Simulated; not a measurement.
# NiH2O2: which magnetic order is lowest, part 2 of 2

A self-consistent run ends on one state, which hangs on the start. Several orders of NiH2O2 are therefore started and their energies compared.

Plane-wave spin-polarised DFT; first run at PBEsol with U = 6 eV on Ni d; each input names its own settings.

So far. Step 2 (Order 1, typed as ferro +): The run ends ferromagnetic, with moments up to 1.70 μB. Step 3 (Order 2, typed as antiferro q=(0,1/2,1/2) +−): The run ends antiferromagnetic, with moments up to 1.70 μB, 0.537 meV an atom below the first run in free energy.

## Step 4: Order 3, typed as antiferro q=(0,0,1/2) +−

Level of this step: PBEsol with U = 6 eV on Ni d; plane-wave spin-polarised DFT, collinear, default PAW files, self-consistent single point.

The density is converged from the given moments; the state reached depends on that start.

To compare like with like, the orbital state of the lowest run so far is carried over.

This order needs a doubled cell of 10 atoms.

This run holds the same structure in another cell (b 6.254 → 3.127 Å, c 5.567 → 9.212 Å, α 55.8 → 90.0°, β 106.3 → 90.0°).

input.yaml

```yaml
crystal:
  lattice:
    - [3.1268, 0.0, 0.0]
    - [-1.5634, 2.7078882326, 0.0]
    - [0.0, 0.0, 9.212]
  atoms:
    - { symbol: Ni, position: [0.0, 0.0, 0.0], spin: 2.0 }
    - { symbol: Ni, position: [0.0, 0.0, 0.5], spin: -2.0 }
    - { symbol: H, position: [0.3333333333, 0.6666666667, 0.22685] }
    - { symbol: H, position: [0.3333333333, 0.6666666667, 0.72685] }
    - { symbol: H, position: [0.6666666667, 0.3333333333, 0.27315] }
    - { symbol: H, position: [0.6666666667, 0.3333333333, 0.77315] }
    - { symbol: O, position: [0.3333333333, 0.6666666667, 0.10765] }
    - { symbol: O, position: [0.3333333333, 0.6666666667, 0.60765] }
    - { symbol: O, position: [0.6666666667, 0.3333333333, 0.39235] }
    - { symbol: O, position: [0.6666666667, 0.3333333333, 0.89235] }
magnetization:
  spin_polarized: true
kpoints:
  mp_grid: { grid: [8, 8, 3] }
hamiltonian:
  xc: pbesol
  hubbard:
    occupation_matrices:
      a0_more:
        matrix:
          - [0.9969, 0.0, 0.0, 0.0, 0.0]
          - [0.0, 0.9976, 0.0, 0.0, -0.0008]
          - [0.0, 0.0, 0.9975, -0.0009, 0.0]
          - [0.0, 0.0, -0.0009, 0.9963, 0.0]
          - [0.0, -0.0008, 0.0, 0.0, 0.9965]
      a0_less:
        matrix:
          - [0.9946, 0.0, -0.0011, -0.0007, 0.0]
          - [0.0, 0.4638, 0.0, 0.0, -0.4063]
          - [-0.0011, 0.0, 0.4684, -0.406, 0.0]
          - [-0.0007, 0.0, -0.406, 0.6838, 0.0]
          - [0.0, -0.4063, 0.0, 0.0, 0.6863]
    sites:
      - { site: 0, l: d, u_eff: 6.0, starting_ns: [{ spin: up, occupation_matrix: a0_more }, { spin: down, occupation_matrix: a0_less }] }
      - { site: 1, l: d, u_eff: 6.0, starting_ns: [{ spin: up, occupation_matrix: a0_less }, { spin: down, occupation_matrix: a0_more }] }
    projectors: ortho-atomic
scf:
  occupations: { method: fermi_dirac, width: 0.1 }
  lower_state_search: "off"
checkpoint:
  write: ground.run
  compress: false
  write_wavefunctions: false
  write_every: 100000
```

The run is started by

```console
> dft run input.yaml --threads 8 --pin off --max-ram 15360MiB --backend cpu --events-out ev --progress --plain --runs-dir out
```

Numbers of over 12 decimals in the logs are rounded to 6 here.

The program printed:

```text
[...]
Free energy (F): -13911.063031 eV
[...]
Internal energy: -13911.063030 eV  (E = F + TS)
E sigma→0 (E₀):  -13911.063030 eV
Entropy (-TS):   -0.000001 eV (-0.000 meV/atom)
Fermi energy:    7.832562 eV
[...]
--- Specified on-site occupations, and those of the state reported ---
  electrons in the specified blocks: 16.5634 specified, 16.5643 found
[...]
Occupation matrices written to <dir>
[key lines of the parts left out:]
SCF converged after 15 iterations
Magnetization: 0.0000 μB (32.0000 up, 32.0000 down)
```

Wall time 2.8 s (8 threads of Arm Neoverse V1, shared host); peak memory 0.67 GiB; 19 s of CPU time.

Site moment by atom:

```
atom  site moment (μB)
 Ni1              1.70
 Ni2             -1.70
  H3              0.00
  H4              0.00
  H5              0.00
  H6              0.00
  O7              0.06
  O8             -0.06
  O9             -0.06
 O10              0.06
```

The run ends antiferromagnetic, with moments up to 1.70 μB, 0.418 meV an atom below the first run in free energy.

## Step 5: Run 4 (antiferro q=(0,1/2,0) +−)

A self-consistent run from these starting moments shows which magnetic state they lead to.

The shells start from the occupation matrices of the lowest run so far, in the hope that the orders share one orbital state.

This order needs a doubled cell of 10 atoms.

This run holds the same structure in another cell (b 3.127 → 6.254 Å, c 9.212 → 4.606 Å).

input.yaml, the sections that differ from step 4:

```yaml
crystal:
  lattice:
    - [3.1268, 0.0, 0.0]
    - [-3.1268, 5.4157764652, 0.0]
    - [0.0, 0.0, 4.606]
  atoms:
    - { symbol: Ni, position: [0.0, 0.0, 0.0], spin: 2.0 }
    - { symbol: Ni, position: [0.0, 0.5, 0.0], spin: -2.0 }
    - { symbol: H, position: [0.3333333333, 0.3333333334, 0.4537] }
    - { symbol: H, position: [0.3333333333, 0.8333333333, 0.4537] }
    - { symbol: H, position: [0.6666666667, 0.1666666666, 0.5463] }
    - { symbol: H, position: [0.6666666667, 0.6666666666, 0.5463] }
    - { symbol: O, position: [0.3333333333, 0.3333333334, 0.2153] }
    - { symbol: O, position: [0.3333333333, 0.8333333333, 0.2153] }
    - { symbol: O, position: [0.6666666667, 0.1666666666, 0.7847] }
    - { symbol: O, position: [0.6666666667, 0.6666666666, 0.7847] }
kpoints:
  mp_grid: { grid: [8, 4, 6] }
# magnetization, hamiltonian, scf, checkpoint: as in step 4
```

The program printed:

```text
[...]
Crystal: 10 atoms, lattice volume = 77.998 Å³
Basis set: ecut = 420 eV, 1527 PW (Γ)
Bands: 44, of which v1, the nominal top of the filled ones, is band 32 counted from 1 (31 counted from 0)
Symmetry: 4 space group operations
[...]
k-points: 66 of 192
[...]
Starting moments: Σ|m| = 4 μB on 2 of 10 sites
[...]
Free energy (F): -13911.065571 eV
[...]
Internal energy: -13911.065570 eV  (E = F + TS)
E sigma→0 (E₀):  -13911.065571 eV
Entropy (-TS):   -0.000001 eV (-0.000 meV/atom)
Fermi energy:    7.820032 eV
[...]
--- Specified on-site occupations, and those of the state reported ---
  electrons in the specified blocks: 16.5634 specified, 16.5655 found
[...]
Occupation matrices written to <dir>
[key lines of the parts left out:]
SCF converged after 14 iterations
Magnetization: 0.0000 μB (32.0000 up, 32.0000 down)
```

It took 5.1 s on 8 threads; peak memory 0.74 GiB.

The run ends antiferromagnetic, with moments up to 1.70 μB, 0.672 meV an atom below the first run in free energy.

## Step 6: Order 5, typed as antiferro q=(0,1/2,1/2) +−

The same order again, its shells started from the orbital state of the lowest run.

input.yaml

```yaml
crystal:
  lattice:
    - [3.1268, 0.0, 0.0]
    - [-3.1268, 5.4157764652, 0.0]
    - [-1.5634, 2.7078882326, 4.606]
  atoms:
    - { symbol: Ni, position: [0.0, 0.0, 0.0], spin: 2.0 }
    - { symbol: Ni, position: [0.0, 0.5, 0.0], spin: -2.0 }
    - { symbol: H, position: [0.3333333333, 0.1064833333, 0.4537] }
    - { symbol: H, position: [0.3333333333, 0.6064833333, 0.4537] }
    - { symbol: H, position: [0.6666666667, 0.8935166666, 0.5463] }
    - { symbol: H, position: [0.6666666667, 0.3935166666, 0.5463] }
    - { symbol: O, position: [0.3333333333, 0.2256833334, 0.2153] }
    - { symbol: O, position: [0.3333333333, 0.7256833333, 0.2153] }
    - { symbol: O, position: [0.6666666667, 0.7743166666, 0.7847] }
    - { symbol: O, position: [0.6666666667, 0.2743166666, 0.7847] }
magnetization:
  spin_polarized: true
kpoints:
  mp_grid: { grid: [10, 5, 10] }
hamiltonian:
  xc: pbesol
  hubbard:
    occupation_matrices:
      a0_more:
        matrix:
          - [0.9969, 0.0, 0.0, 0.0, 0.0]
          - [0.0, 0.9976, 0.0, 0.0, -0.0008]
          - [0.0, 0.0, 0.9976, -0.0009, 0.0]
          - [0.0, 0.0, -0.0009, 0.9963, 0.0]
          - [0.0, -0.0008, 0.0, 0.0, 0.9964]
      a0_less:
        matrix:
          - [0.9946, 0.0, -0.0005, -0.0003, 0.0]
          - [0.0, 0.4647, 0.0, 0.0, -0.4063]
          - [-0.0005, 0.0, 0.468, -0.406, 0.0]
          - [-0.0003, 0.0, -0.406, 0.6841, 0.0]
          - [0.0, -0.4063, 0.0, 0.0, 0.6858]
    sites:
      - { site: 0, l: d, u_eff: 6.0, starting_ns: [{ spin: up, occupation_matrix: a0_more }, { spin: down, occupation_matrix: a0_less }] }
      - { site: 1, l: d, u_eff: 6.0, starting_ns: [{ spin: up, occupation_matrix: a0_less }, { spin: down, occupation_matrix: a0_more }] }
    projectors: ortho-atomic
scf:
  occupations: { method: fermi_dirac, width: 0.1 }
  lower_state_search: "off"
checkpoint:
  write: ground.run
  compress: false
  write_wavefunctions: false
  write_every: 100000
```

The program printed:

```text
[...]
Crystal: 10 atoms, lattice volume = 77.998 Å³
Basis set: ecut = 420 eV, 1531 PW (Γ)
Bands: 44, of which v1, the nominal top of the filled ones, is band 32 counted from 1 (31 counted from 0)
Symmetry: 4 space group operations
[...]
k-points: 141 of 500
[...]
Starting moments: Σ|m| = 4 μB on 2 of 10 sites
[...]
Free energy (F): -13911.064216 eV
[...]
Internal energy: -13911.064216 eV  (E = F + TS)
E sigma→0 (E₀):  -13911.064216 eV
Entropy (-TS):   -0.000001 eV (-0.000 meV/atom)
Fermi energy:    7.855787 eV
[...]
--- Specified on-site occupations, and those of the state reported ---
  electrons in the specified blocks: 16.5640 specified, 16.5651 found
[...]
Occupation matrices written to <dir>
[key lines of the parts left out:]
SCF converged after 15 iterations
Magnetization: -0.0000 μB (32.0000 up, 32.0000 down)
```

Elapsed: 13 s, on 8 threads; peak memory 1.1 GiB.

The run ends antiferromagnetic, with moments up to 1.70 μB, 0.537 meV an atom below the first run in free energy.

It ends on the same state as the earlier run of this order.

## Step 7: Start 6: antiferro q=(0,0,1/2) +−

An open shell under U can end in several orbital states, so this order is run again from the occupation matrices of the lowest run so far.

input.yaml, the sections that differ from step 6:

```yaml
crystal:
  lattice:
    - [3.1268, 0.0, 0.0]
    - [-1.5634, 2.7078882326, 0.0]
    - [0.0, 0.0, 9.212]
  atoms:
    - { symbol: Ni, position: [0.0, 0.0, 0.0], spin: 2.0 }
    - { symbol: Ni, position: [0.0, 0.0, 0.5], spin: -2.0 }
    - { symbol: H, position: [0.3333333333, 0.6666666667, 0.22685] }
    - { symbol: H, position: [0.3333333333, 0.6666666667, 0.72685] }
    - { symbol: H, position: [0.6666666667, 0.3333333333, 0.27315] }
    - { symbol: H, position: [0.6666666667, 0.3333333333, 0.77315] }
    - { symbol: O, position: [0.3333333333, 0.6666666667, 0.10765] }
    - { symbol: O, position: [0.3333333333, 0.6666666667, 0.60765] }
    - { symbol: O, position: [0.6666666667, 0.3333333333, 0.39235] }
    - { symbol: O, position: [0.6666666667, 0.3333333333, 0.89235] }
kpoints:
  mp_grid: { grid: [8, 8, 3] }
# magnetization, hamiltonian, scf, checkpoint: as in step 6
```

The program printed:

```text
[...]
Crystal: 10 atoms, lattice volume = 77.998 Å³
Basis set: ecut = 420 eV, 1531 PW (Γ)
Bands: 44, of which v1, the nominal top of the filled ones, is band 32 counted from 1 (31 counted from 0)
Symmetry: 4 space group operations
k-points: 57 of 192
[...]
Starting moments: Σ|m| = 4 μB on 2 of 10 sites
[...]
Free energy (F): -13911.063031 eV
[...]
Internal energy: -13911.063030 eV  (E = F + TS)
E sigma→0 (E₀):  -13911.063031 eV
Entropy (-TS):   -0.000001 eV (-0.000 meV/atom)
Fermi energy:    7.832552 eV
[...]
--- Specified on-site occupations, and those of the state reported ---
  electrons in the specified blocks: 16.5640 specified, 16.5643 found
[...]
Occupation matrices written to <dir>
[key lines of the parts left out:]
SCF converged after 15 iterations
Magnetization: 0.0000 μB (32.0000 up, 32.0000 down)
```

The job ended after 2.8 s (8 threads; peak memory 0.67 GiB).

The run ends antiferromagnetic, with moments up to 1.70 μB, 0.418 meV an atom below the first run in free energy.

It ends on the same state as the earlier run of this order.

## Step 8: Start 7: ferro +

An open shell under U can end in several orbital states, so this order is run again from the occupation matrices of the lowest run so far.

input.yaml

```yaml
crystal:
  lattice:
    - [3.1268, 0.0, 0.0]
    - [-1.5634, 2.7078882326, 0.0]
    - [0.0, 0.0, 4.606]
  atoms:
    - { symbol: Ni, position: [0.0, 0.0, 0.0], spin: 2.0 }
    - { symbol: H, position: [0.3333333333, 0.6666666667, 0.4537] }
    - { symbol: H, position: [0.6666666667, 0.3333333333, 0.5463] }
    - { symbol: O, position: [0.3333333333, 0.6666666667, 0.2153] }
    - { symbol: O, position: [0.6666666667, 0.3333333333, 0.7847] }
magnetization:
  spin_polarized: true
kpoints:
  mp_grid: { grid: [8, 8, 6] }
hamiltonian:
  xc: pbesol
  hubbard:
    occupation_matrices:
      a0_more:
        matrix:
          - [0.9969, 0.0, 0.0, 0.0, 0.0]
          - [0.0, 0.9976, 0.0, 0.0, -0.0008]
          - [0.0, 0.0, 0.9976, -0.0009, 0.0]
          - [0.0, 0.0, -0.0009, 0.9963, 0.0]
          - [0.0, -0.0008, 0.0, 0.0, 0.9964]
      a0_less:
        matrix:
          - [0.9946, 0.0, -0.0005, -0.0003, 0.0]
          - [0.0, 0.4647, 0.0, 0.0, -0.4063]
          - [-0.0005, 0.0, 0.468, -0.406, 0.0]
          - [-0.0003, 0.0, -0.406, 0.6841, 0.0]
          - [0.0, -0.4063, 0.0, 0.0, 0.6858]
    sites:
      - { site: 0, l: d, u_eff: 6.0, starting_ns: [{ spin: up, occupation_matrix: a0_more }, { spin: down, occupation_matrix: a0_less }] }
    projectors: ortho-atomic
scf:
  occupations: { method: fermi_dirac, width: 0.1 }
  lower_state_search: "off"
checkpoint:
  write: ground.run
  compress: false
  write_wavefunctions: false
  write_every: 100000
```

The program printed:

```text
[...]
Crystal: 5 atoms, lattice volume = 38.999 Å³
Basis set: ecut = 420 eV, 759 PW (Γ)
Bands: 22, of which v1, the nominal top of the filled ones, is band 16 counted from 1 (15 counted from 0)
Symmetry: 4 space group operations
k-points: 114 of 384
[...]
Starting moments: Σ|m| = 2 μB on 1 of 5 sites
[...]
Free energy (F): -6955.529423 eV
[...]
Internal energy: -6955.529422 eV  (E = F + TS)
E sigma→0 (E₀):  -6955.529423 eV
Entropy (-TS):   -0.000001 eV (-0.000 meV/atom)
Fermi energy:    7.832071 eV
[...]
--- Specified on-site occupations, and those of the state reported ---
  electrons in the specified blocks: 8.2820 specified, 8.2815 found
[...]
Occupation matrices written to <dir>
[key lines of the parts left out:]
SCF converged after 15 iterations
Magnetization: 2.0000 μB (17.0000 up, 15.0000 down)
```

Run time: 2.3 s. Hardware: 8 threads; peak memory 0.47 GiB; 16 s of CPU time.

The run ends ferromagnetic, with moments up to 1.70 μB.

It ends on the same state as the earlier run of this order.

## Step 9: The states side by side

Lowest of the starts tried; no proof of the ground state. Ranking, by row:

```
               typed order        final state  order kept  energy over the lowest (meV an atom)  energy (meV a magnetic atom)  largest moment (μB)  net moment (μB a cell)  atoms
  antiferro q=(0,1/2,0) +-  antiferromagnetic         yes                                     0                             0                1.696                       0     10
antiferro q=(0,1/2,1/2) +-  antiferromagnetic         yes                                 0.135                         0.677                1.696                       0     10
  antiferro q=(0,0,1/2) +-  antiferromagnetic         yes                                 0.254                          1.27                1.698                       0     10
                   ferro +      ferromagnetic         yes                                 0.672                         3.362                  1.7                       2      5
```

## Step 10: Do the couplings give these energies?

Couplings from a run on the lowest state (constrained moments), the nearest shells, then any above a tenth of the largest J:

```
 pair  distance (Å)  mean J (meV)  range within the shell (meV)
Ni–Ni          3.13        -0.346                          0.21
Ni–Ni          4.61       0.00349                             0
Ni–Ni          5.42        0.0191                             0
Ni–Ni          5.57      -0.00930                             0
Ni–Ni          6.25        -0.256                         0.011
Ni–Ni          7.11       -0.0791                          0.15
Ni–Ni          7.77      -0.00106                             0
Ni–Ni          8.27       -2.1e-4                             0
```

With E = −Σ J e·e over ordered pairs, summed pair by pair out to 11.27 Å, the orders cost (meV a magnetic atom):

```
               typed order  self-consistent  from the couplings
  antiferro q=(0,1/2,0) +-              0.0                 0.0
antiferro q=(0,1/2,1/2) +-              0.7                 0.7
  antiferro q=(0,0,1/2) +-              1.3                 2.5
                   ferro +              3.4                 4.7
```

## Step 11: Summary of results

* lowest state found: antiferromagnetic (typed antiferro q=(0,1/2,0) +−)
* largest site moment in that state: 1.70 μB
* net moment a cell in that state: 0 μB
* next state: antiferromagnetic, 0.677 meV a magnetic atom higher

**Reading.** Of the runs that finished, the antiferromagnetic state from the start «antiferro q=(0,1/2,0) +−» lies lowest, with moments up to 1.70 μB, 0.68 meV a magnetic atom below the next, another antiferromagnetic state. The two lowest states lie so close that the mesh, the functional or spin–orbit coupling could swap them. The moments on Ni change by no more than 1 % between the orders, so they keep their size. A coupling run on the lowest state with moments reads a negative rotation (-5.1 meV a cell at q = (0.30, -0.40, -0.50) of its cell, a point of a coarse mesh), so another order, collinear or not, may lie lower; for orders in the ranking the self-consistent energies outweigh this reading. The couplings rank the orders as the self-consistent runs do; the largest miss is 1.29 meV, on an order at 3.36 meV.

To bear in mind: The k meshes of the cells are not all equivalent, which blurs small differences. Only 4 distinct collinear end states were compared; further patterns, canted and longer-period orders are not in the ranking. The cell is a database entry; whether it is the phase that this substance takes at low temperature was not checked, so the results belong to this structure alone. The program's own search for lower states was off in the run that this rests on.

[Logs and program files are shortened in this print: banners, set-up blocks, solver, clock and traceback lines can be left out without a mark of their own.]

[Logs are printed without paths, hosts, clocks, repeated set-up lines and the standing remarks that a program may print on its own settings, such as how far it seeks lower states.]

[Hosts, paths, dates, database ids (printed as entryN), source tags and the programs' standing remarks are cut or masked in the printed files.]

[Where a cell is said to come from a database of computed structures, the database is the Materials Project.]
